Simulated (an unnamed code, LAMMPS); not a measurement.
# A ladder of settings on glassy 67P2O5-33MgO (mol %) (80 atoms)

Aim: see how far forces, energy, pressure and gap of glassy 67P2O5-33MgO (mol %) (80 atoms) move when the settings change, and what each change costs. A setting counts as converged where the r.m.s. difference of forces stays under 1 % of the r.m.s. force.

Method: Kohn-Sham DFT, PBE, PAW (set soft_2), plane waves, in the unnamed code.

## 1. Set-up

The cell holds 80 atoms: 20 P, 5 Mg and 55 O. Cell: a = 10.335 Å, b = 10.335 Å, c = 10.335 Å, α = 90.0°, β = 90.0°, γ = 90.0°. 80 atoms (20 P, 5 Mg, 55 O) placed at random at 2.44 g/cm³, melted at 4000 K for 10 ps at fixed volume with the Morse and Coulomb pair potential with partial charges (Pedone, Malavasi, Menziani, Cormack and Segre, J. Phys. Chem. B 110, 11780 (2006)). Quenched from 4000 K to 300 K at 25 K/ps and fixed volume, held 5 ps.

Limits known from the start: The quench rate of 25 K/ps is orders of magnitude faster than experiment, which tends to freeze in extra defects. The starting topology of bonds comes from the classical model, and needn't be the one that DFT or experiment would give. Only the Γ point is sampled in the main run, in a cell whose shortest periodic width is 10 Å.

## 2. Making the structure

A classical potential makes the cell, at a small fraction of what the same run would cost in DFT.

This step: classical MD, Morse and Coulomb pair potential with partial charges (Pedone, Malavasi, Menziani, Cormack and Segre, J. Phys. Chem. B 110, 11780 (2006)) (LAMMPS 22 Jul 2025 - Update 4).

in.lmp reads:

```
# melt-quench of P20Mg5O55
units metal
atom_style charge
boundary p p p
region box block 0 10.3354 0 10.3354 0 10.3354
create_box 3 box
mass 1 30.9738   # P
mass 2 24.3050   # Mg
mass 3 15.9990   # O
create_atoms 1 random 20 317138 NULL overlap 1.5 maxtry 2000
create_atoms 2 random 5 317145 NULL overlap 1.5 maxtry 2000
create_atoms 3 random 55 317152 NULL overlap 1.5 maxtry 2000
pair_style hybrid/overlay pedone 5.5 coul/long 8.0
pair_coeff * * coul/long
pair_coeff 1 3 pedone 0.831326 2.585833 1.800790 1   # P-O
pair_coeff 2 3 pedone 0.038908 2.281000 2.586153 5   # Mg-O
pair_coeff 3 3 pedone 0.042395 1.379316 3.618701 22   # O-O
set type 1 charge 3
set type 2 charge 1.2
set type 3 charge -1.2
kspace_style pppm 1.0e-4
neigh_modify delay 0 every 1 check yes
thermo_style custom step time temp pe press density
thermo_modify norm yes
timestep 0.002
thermo 100
min_style cg
minimize 1e-4 1e-4 200 2000
reset_timestep 0
velocity all create 4000 317139 mom yes dist gaussian
fix lim all nve/limit 0.05
fix lan all langevin 4000 4000 0.2 317140 zero yes
thermo 500
run 1000 post no
# [... 7 lines left out ...]
fix md all nvt temp 4000 300 0.2
run 74000 post no
unfix md
thermo 1250
fix md all nvt temp 300 300 0.2
run 2500 post no
unfix md
write_dump all custom glass.dump id type xs ys zs modify sort id
```

On the command line:

```sh
> lmp -in in.lmp -log none -nocite
```

Numbers of over 12 decimals in the logs are rounded to 6 here.

The program printed:

```text
LAMMPS (22 Jul 2025 - Update 4)
Created orthogonal box = (0 0 0) to (10.3354 10.3354 10.3354)
Created 20 atoms
Created 5 atoms
Created 55 atoms
PPPM initialization ...
  G vector (1/distance) = 0.38728052
  grid = 12 12 12
  estimated relative force accuracy = 6.0764364e-05
   Step          Time           Temp          PotEng         Press         Density
         0   0              0             -2.7111393      689431.66      2.4380114
        90   0.18           0             -20.895013     -5894.4743      2.4380114
Minimization stats:
  Stopping criterion = energy tolerance
[... 17 lines left out ...]
[... 1 line left out ...]
   Step          Time           Temp          PotEng         Press         Density
[... 11 lines left out ...]
     80000   160            264.66177     -21.002123     -6804.7153      2.4380114
   Step          Time           Temp          PotEng         Press         Density
     80000   160            264.66177     -21.002123     -6804.7153      2.4380114
     81250   162.5          289.97738     -21.005751     -21134.906      2.4380114
     82500   165            270.80931     -21.010431     -28107.1        2.4380114
```

## 3. Plane-wave single point

The first run fixes the reference, at a cutoff of 420 eV.

input.yaml reads:

```yaml
crystal:
  lattice:
    - [10.3354, 0.0, 0.0]
    - [0.0, 10.3354, 0.0]
    - [0.0, 0.0, 10.3354]
  atoms:
    - { symbol: P, position: [0.74976, 0.34122, 0.49433] }
    - { symbol: P, position: [0.91795, 0.63349, 0.91721] }
    - { symbol: P, position: [0.71887, 0.22785, 0.77342] }
    - { symbol: P, position: [0.50043, 0.47973, 0.15892] }
    - { symbol: P, position: [0.14029, 0.3281, 0.39341] }
    - { symbol: P, position: [0.74086, 0.79466, 0.7488] }
    - { symbol: P, position: [0.1786, 0.68371, 0.2263] }
    - { symbol: P, position: [0.44081, 0.69633, 0.38589] }
    - { symbol: P, position: [0.939, 0.02227, 0.75881] }
    - { symbol: P, position: [0.51636, 0.99316, 0.77491] }
    - { symbol: P, position: [0.08485, 0.06562, 0.50496] }
    - { symbol: P, position: [0.1333, 0.18986, 0.12511] }
    - { symbol: P, position: [0.72795, 0.82149, 0.38991] }
    - { symbol: P, position: [0.65536, 0.96586, 0.14777] }
    - { symbol: P, position: [0.79904, 0.46616, 0.14027] }
    - { symbol: P, position: [0.1204, 0.39338, 0.90116] }
    - { symbol: P, position: [0.37795, 0.98572, 0.49183] }
    - { symbol: P, position: [0.93362, 0.58863, 0.39324] }
    - { symbol: P, position: [0.37947, 0.55217, 0.89222] }
    - { symbol: P, position: [0.08193, 0.66942, 0.6497] }
    - { symbol: Mg, position: [0.52781, 0.21612, 0.30203] }
    - { symbol: Mg, position: [0.02928, 0.91982, 0.0541] }
    - { symbol: Mg, position: [0.85176, 0.16631, 0.24979] }
    - { symbol: Mg, position: [0.34907, 0.94644, 0.0585] }
    - { symbol: Mg, position: [0.35621, 0.47872, 0.60115] }
    - { symbol: O, position: [0.65877, 0.10505, 0.19758] }
    - { symbol: O, position: [0.83657, 0.71996, 0.39728] }
    - { symbol: O, position: [0.81956, 0.46973, 0.48442] }
    - { symbol: O, position: [0.85977, 0.53077, 0.26575] }
    - { symbol: O, position: [0.84663, 0.90117, 0.74536] }
    - { symbol: O, position: [0.04907, 0.66793, 0.29838] }
    - { symbol: O, position: [0.61766, 0.88568, 0.77955] }
    - { symbol: O, position: [0.39807, 0.84749, 0.45439] }
    - { symbol: O, position: [0.02716, 0.00638, 0.86879] }
    - { symbol: O, position: [0.1203, 0.29157, 0.00944] }
    - { symbol: O, position: [0.71593, 0.71993, 0.63112] }
    - { symbol: O, position: [0.42395, 0.00743, 0.88106] }
    - { symbol: O, position: [0.78594, 0.69954, 0.85391] }
    - { symbol: O, position: [0.44972, 0.35214, 0.18818] }
    - { symbol: O, position: [0.98525, 0.65599, 0.76782] }
    - { symbol: O, position: [0.02097, 0.98845, 0.40388] }
    - { symbol: O, position: [0.18805, 0.57507, 0.66926] }
    - { symbol: O, position: [0.19758, 0.56233, 0.15264] }
    - { symbol: O, position: [0.65352, 0.46933, 0.15608] }
    - { symbol: O, position: [0.72315, 0.32227, 0.88276] }
    - { symbol: O, position: [0.84033, 0.13277, 0.77891] }
    - { symbol: O, position: [0.15194, 0.27065, 0.25356] }
    - { symbol: O, position: [0.2367, 0.03057, 0.50671] }
    - { symbol: O, position: [0.61496, 0.34286, 0.42947] }
    - { symbol: O, position: [0.82895, 0.24054, 0.42219] }
    - { symbol: O, position: [0.45734, 0.52287, 0.02094] }
    - { symbol: O, position: [0.44358, 0.0747, 0.39601] }
    - { symbol: O, position: [0.52205, 0.91454, 0.12756] }
    - { symbol: O, position: [0.01839, 0.4996, 0.92267] }
    - { symbol: O, position: [0.24278, 0.10352, 0.09511] }
    - { symbol: O, position: [0.09516, 0.2103, 0.46897] }
    - { symbol: O, position: [0.18664, 0.81916, 0.15398] }
    - { symbol: O, position: [0.44784, 0.49914, 0.77625] }
    - { symbol: O, position: [0.00661, 0.62584, 0.52531] }
    - { symbol: O, position: [0.42995, 0.60679, 0.49822] }
    - { symbol: O, position: [0.01081, 0.06087, 0.63624] }
    - { symbol: O, position: [0.58591, 0.76033, 0.37803] }
    - { symbol: O, position: [0.73635, 0.29587, 0.64081] }
    - { symbol: O, position: [0.83522, 0.55579, 0.03102] }
    - { symbol: O, position: [0.85032, 0.33129, 0.14424] }
    - { symbol: O, position: [0.60562, 0.12528, 0.77246] }
    - { symbol: O, position: [0.09486, 0.32546, 0.7757] }
    - { symbol: O, position: [0.29889, 0.69946, 0.31675] }
    - { symbol: O, position: [0.26981, 0.36613, 0.4473] }
    - { symbol: O, position: [0.73064, 0.88928, 0.25211] }
    - { symbol: O, position: [0.0463, 0.44088, 0.38443] }
    - { symbol: O, position: [0.72863, 0.96261, 0.02202] }
    - { symbol: O, position: [0.35366, 0.69215, 0.89288] }
    - { symbol: O, position: [0.47844, 0.59025, 0.26165] }
    - { symbol: O, position: [0.44714, 0.99462, 0.63137] }
    - { symbol: O, position: [0.00999, 0.10658, 0.14486] }
    - { symbol: O, position: [0.11637, 0.80853, 0.62867] }
    - { symbol: O, position: [0.72838, 0.93062, 0.48317] }
    - { symbol: O, position: [0.25679, 0.45922, 0.90224] }
    - { symbol: O, position: [0.98259, 0.73914, 0.99704] }
kpoints:
  mp_grid: { grid: [1, 1, 1] }
hamiltonian:
  xc: pbe
scf:
  occupations: { method: fermi_dirac, width: 0.05 }
output:
  forces: true
  stress: true
  populations: true
  dos:
    method: { smearing: { sigma: 0.1 } }
    de: 0.1
    projected: { site_lists: { Mg: [Mg], O: [O], P: [P] } }
  eigenvalues: true
  write_density: true
  write_potential: true
  volumetric_format: npy
```

On the command line:

```sh
> dft run input.yaml --threads 4 --pin off --max-ram 8192MiB --backend cpu --events-out ev --progress --plain --runs-dir out
```

The program printed:

```text
Engine: dft, aarch64-unknown-linux-gnu
Pseudopotentials: kind: paw
Pseudopotential: P, paw, valence charge 5, recommended cutoff 420 eV (normal), P.paw
Pseudopotential: Mg, paw, valence charge 10, recommended cutoff 420 eV (normal), Mg.paw
Pseudopotential: O, paw, valence charge 6, recommended cutoff 420 eV (normal), O.paw
[... 5 lines on functional and potentials left out ...]
Crystal: 80 atoms, lattice volume = 1104.033 Å³
Basis set: ecut = 420 eV, 21631 PW (Γ), exchange–correlation on 144×144×144 points (8 copies of the dense FFT grid, shifted against one another)
Bands: 320, of which v1, the nominal top of the filled ones, is band 240 counted from 1 (239 counted from 0)
Symmetry: 1 space group operations
Space group: P1 (ITA 1), of the structure as read, at distance tolerance 1.0e-4 Å
k-points: 1
[... 7 lines on functional and potentials left out ...]
Initial density: superposition of atomic densities (neutral atoms: chi_scale 0, normalization atom), corrected by the library's trained network
Initial wavefunctions: pseudopotential atomic-orbital guess
Functional: x = pbe(κ = 0.804, μ = 0.219515), c = pbe(β = 0.066725)
SCF iter   1: F=—  HF=-55961.403498 eV  |F-HF|=—  |Δ(HF+E_count)|=         —  Δρ=4.54e-3  dr2=3.18e-1  ethr=1.77e-3  ⟨swp⟩=7.0  Hψ=1634  notcnv=0  defer=57
preconditioner: auto → Resta (q_TF=auto, 2.375 Å⁻¹)  ε∞=3.1  [insulator: Δε(μ)=2.464 eV  Ē_g=16.302 eV  σ=0.050 eV  W_gap=1.00  n_scr=250 (ndim 8)  ℏωp=23.4 eV  f_vac=0.210  D(μ)=0.00/eV (n_scr^D=0)  ε∞_Penn≈3.1]
SCF iter   2: F=—  HF=-55961.336607 eV  |F-HF|=—  |Δ(HF+E_count)|=   6.69e-2  Δρ=2.40e-3  dr2=6.34e-2  ethr=6.63e-5  ⟨swp⟩=2.0  Hψ=552  notcnv=0  defer=74
SCF iter   3: F=—  HF=-55961.327670 eV  |F-HF|=—  |Δ(HF+E_count)|=   8.94e-3  Δρ=1.03e-3  dr2=1.94e-2  ethr=1.32e-5  ⟨swp⟩=3.0  Hψ=437  notcnv=0  defer=74
SCF iter   4: F=—  HF=-55961.323529 eV  |F-HF|=—  |Δ(HF+E_count)|=   4.14e-3  Δρ=3.89e-4  dr2=1.99e-3  ethr=4.04e-6  ⟨swp⟩=3.0  Hψ=534  notcnv=0  defer=74
SCF iter   5: F=—  HF=-55961.323286 eV  |F-HF|=—  |Δ(HF+E_count)|=   2.43e-4  Δρ=1.99e-4  dr2=4.26e-4  ethr=4.14e-7  ⟨swp⟩=3.0  Hψ=437  notcnv=0  defer=74
SCF iter   6: F=—  HF=-55961.323302 eV  |F-HF|=—  |Δ(HF+E_count)|=   1.65e-5  Δρ=6.74e-5  dr2=4.50e-5  ethr=8.87e-8  ⟨swp⟩=3.0  Hψ=496  notcnv=0  defer=74
SCF iter   7: F=—  HF=-55961.325160 eV  |F-HF|=—  |Δ(HF+E_count)|=   1.86e-3  Δρ=2.74e-5  dr2=7.41e-6  ethr=9.37e-9  ⟨swp⟩=3.0  Hψ=597  notcnv=0  defer=74
SCF iter   8: F=—  HF=-55961.325161 eV  |F-HF|=—  |Δ(HF+E_count)|=   1.75e-6  Δρ=9.74e-6  dr2=1.02e-6  ethr=1.54e-9  ⟨swp⟩=3.0  Hψ=513  notcnv=0  defer=74
SCF iter   9: F=—  HF=-55961.325162 eV  |F-HF|=—  |Δ(HF+E_count)|=   4.85e-7  Δρ=3.82e-6  dr2=1.54e-7  ethr=2.13e-10  ⟨swp⟩=3.0  Hψ=437  notcnv=0  defer=74
SCF iter  10: F=-55961.325162 eV  HF=-55961.325162 eV  |F-HF|=1.46e-8  |Δ(HF+E_count)|=   4.95e-8  Δρ=2.14e-6  dr2=4.39e-8  ethr=2.08e-11  ⟨swp⟩=25.0  Hψ=3297  notcnv=0
SCF 1 converged in 10 iterations: F = -55961.325162 eV  dr2 = 4.39e-8
  greatest PAW one-centre occupation: 1.000 electrons in one spin orbital (limit 2), on the Mg atom at site 20 (counted from 0), in its partial waves of l = 0
SCF converged after 10 iterations
Free energy (F): -55961.325162 eV
Harris-Foulkes:  -55961.325162 eV  (|F-HF|=1.46e-8)
Internal energy: -55961.325162 eV  (E = F + TS)
E sigma→0 (E₀):  -55961.325162 eV
Fermi energy:    4.566186 eV
--- Per-component energies (eV) ---
  E_band       = -4269.515297
  E_kinetic    = 11715.997950
  E_local      = -41560.157019  (includes V_loc(G=0)·N_el)
  E_nonlocal   = 3720.614284
  E_hartree    = 15390.071263
  E_xc         = -5462.801059
  E_vxc        = -6620.147201  (∫ρ·V_xc dr)
  E_paw        = -21582.085944  (= ΣΔE_a)
  E_vpaw       = -2306.104234  (= ΣTr[D̂ρ^β])
  E_aug_tail   = 0.139444  (compensation charges beyond the density's cutoff)
  E_ewald      = -18183.104082
  E_smearing   = -0.000000  (= −TS)
  E_closure    = -0.000000  (closes the sum)
  Σ components = -55961.325162   (vs F -55961.325162, Δ=0.00e0)
--- Forces (eV/Å), atoms counted from 1 ---
  atom   1  P     -0.65227194    -0.63878644    -3.91784811
  atom   2  P      4.30975902     1.26369769    -0.77907824
  atom   3  P      0.91486753     1.34697742     2.44394152
  atom   4  P     -0.69242795     3.73255391     0.61883235
  atom   5  P      1.41689869     4.88459620     0.03816920
  atom   6  P     -0.00448752    -1.66640634    -2.59227209
  atom   7  P      0.94869475    -0.42810728    -2.77348012
  atom   8  P     -0.57765614    -0.85141733    -0.10229027
  atom   9  P     -1.46364945    -1.02129173     2.19463732
  atom  10  P      0.37668993     2.07418522    -2.05041563
  atom  11  P     -0.27212665    -2.66473443    -2.67115427
  atom  12  P     -1.46717316     0.58531410    -0.27906650
  atom  13  P     -1.93925245     1.72257603     1.36644478
  atom  14  P      0.18332891     0.91115705    -3.89737445
[...]
atom  79  O     -0.45515554    -0.80580703     1.27797850
  atom  80  O     -0.65638896    -0.09190889    -0.19379571
  max |Σ_I F_I| component: 3.11e-5 eV/Å
--- Stress (GPa, compression-positive) ---
       -0.047363      -0.804354      -1.193413
       -0.804352      -1.235589      -0.677759
       -1.193417      -0.677760      -0.041328
  P = ⅓ Tr σ = -0.4414 GPa (-4.414 kbar)
--- Band table (eV) ---
  k-point 0: bands = ["-71.8697", "-71.7962", "-71.2693", "-71.0494", [... 304 levels ...], "12.6623", "12.7572", "12.7835", "12.8279", "12.8607", "12.8964", "12.9958", "13.0137", "13.1017", "13.1524", "13.1877", "13.2409"]
--- Löwdin populations: 80 sites ---
  site symbol       q [e]
     0      P      2.7956
     1      P      2.8135
     2      P      2.7774
[...]
79      O      6.9418
  spilling = 0.016667 (of n_electrons = 480.000000)
```

The job ended after 14 s (4 threads of Arm Neoverse V2, shared host; peak memory 1.3 GiB; 53 s of CPU time).

The run gave:

| Property | Result |
| --- | --- |
| free energy | -55961.3252 eV |
| free energy per atom | -699.5166 eV/atom |
| SCF cycles | 10 |
| pressure | -0.4414 GPa |
| r.m.s. force component | 1.336 eV/Å |
| longest force | 5.121 eV/Å |
| Fermi energy | 4.566 eV |
| gap (highest filled to lowest empty level) | 2.028 eV |
| spilling of the projection | 0.01667 |

The r.m.s. force component of 1.3 eV/Å and the pressure of -0.44 GPa set the scale for the differences below.

## 4. Accuracy high

The program's preset is set to high. The cutoff stays at 420 eV, so this doesn't test the plane-wave basis.

input.yaml, the sections that differ from step 3:

```yaml
output:
  forces: true
  stress: true
  populations: intrinsic
  dos:
    method: { smearing: { sigma: 0.15 } }
    de: 0.1
    projected: { site_lists: { Mg: [Mg], O: [O], P: [P] } }
  eigenvalues: true
accuracy: high
# crystal, kpoints, hamiltonian, scf: as in step 3
```

The program printed:

```text
[...]
Crystal: 80 atoms, lattice volume = 1104.033 Å³
Basis set: ecut = 420 eV, 21631 PW (Γ), exchange–correlation on 160×160×160 points (8 copies of the dense FFT grid, shifted against one another)
Bands: 320, of which v1, the nominal top of the filled ones, is band 240 counted from 1 (239 counted from 0)
Symmetry: 1 space group operations
[...]
k-points: 1
[...]
SCF iter   1: F=—  HF=-55961.403918 eV  |F-HF|=—  |Δ(HF+E_count)|=         —  Δρ=4.54e-3  dr2=3.18e-1  ethr=1.77e-3  ⟨swp⟩=7.0  Hψ=1634  notcnv=0  defer=57
[...]
SCF iter  12: F=—  HF=-55961.325162 eV  |F-HF|=—  |Δ(HF+E_count)|=   2.90e-9  Δρ=3.17e-7  dr2=9.78e-10  ethr=1.00e-12  ⟨swp⟩=6.0  Hψ=1199  notcnv=0
SCF iter  13: F=-55961.325162 eV  HF=-55961.325162 eV  |F-HF|=2.91e-11  |Δ(HF+E_count)|=  1.67e-10  Δρ=1.15e-7  dr2=1.35e-10  ethr=1.00e-12  ⟨swp⟩=5.0  Hψ=958  notcnv=0
SCF 1 converged in 13 iterations: F = -55961.325162 eV  dr2 = 1.35e-10
[...]
SCF converged after 13 iterations
Free energy (F): -55961.325162 eV
[...]
Internal energy: -55961.325162 eV  (E = F + TS)
E sigma→0 (E₀):  -55961.325162 eV
Fermi energy:    4.566191 eV
[...]
Σ components = -55961.325162   (vs F -55961.325162, Δ=0.00e0)
--- Forces (eV/Å), atoms counted from 1 ---
  atom   1  P     -0.65227283    -0.63879763    -3.91785781
  atom   2  P      4.30978131     1.26369349    -0.77906684
  atom   3  P      0.91486804     1.34702186     2.44399171
  atom   4  P     -0.69244492     3.73255547     0.61880893
[...]
atom  80  O     -0.65638579    -0.09190953    -0.19379879
  max |Σ_I F_I| component: 6.19e-6 eV/Å
--- Stress (GPa, compression-positive) ---
       -0.047369      -0.804350      -1.193412
       -0.804348      -1.235582      -0.677757
       -1.193416      -0.677759      -0.041322
  P = ⅓ Tr σ = -0.4414 GPa (-4.414 kbar)
--- Band table (eV) ---
[...]
--- intrinsic populations: 80 sites ---
  site symbol       q [e]
     0      P      2.8279
     1      P      2.8446
     2      P      2.8149
[...]
79      O      7.0784
  spilling = 0.000000 (of n_electrons = 480.000000)
```

Wall time 16 s (4 threads); peak memory 1.4 GiB; 60 s of CPU time.

Forces differ from the reference by 0.013 meV/Å r.m.s., 0.001 % of their size, well within a tolerance of 1 %.

(Part 1 of 4 ends here.)

[Logs are printed without paths, hosts, clocks, repeated set-up lines and the standing remarks that a program may print on its own settings, such as how far it seeks lower states.]

[Hosts, paths, dates, database ids (printed as entryN), source tags and the programs' standing remarks are cut or masked in the printed files.]
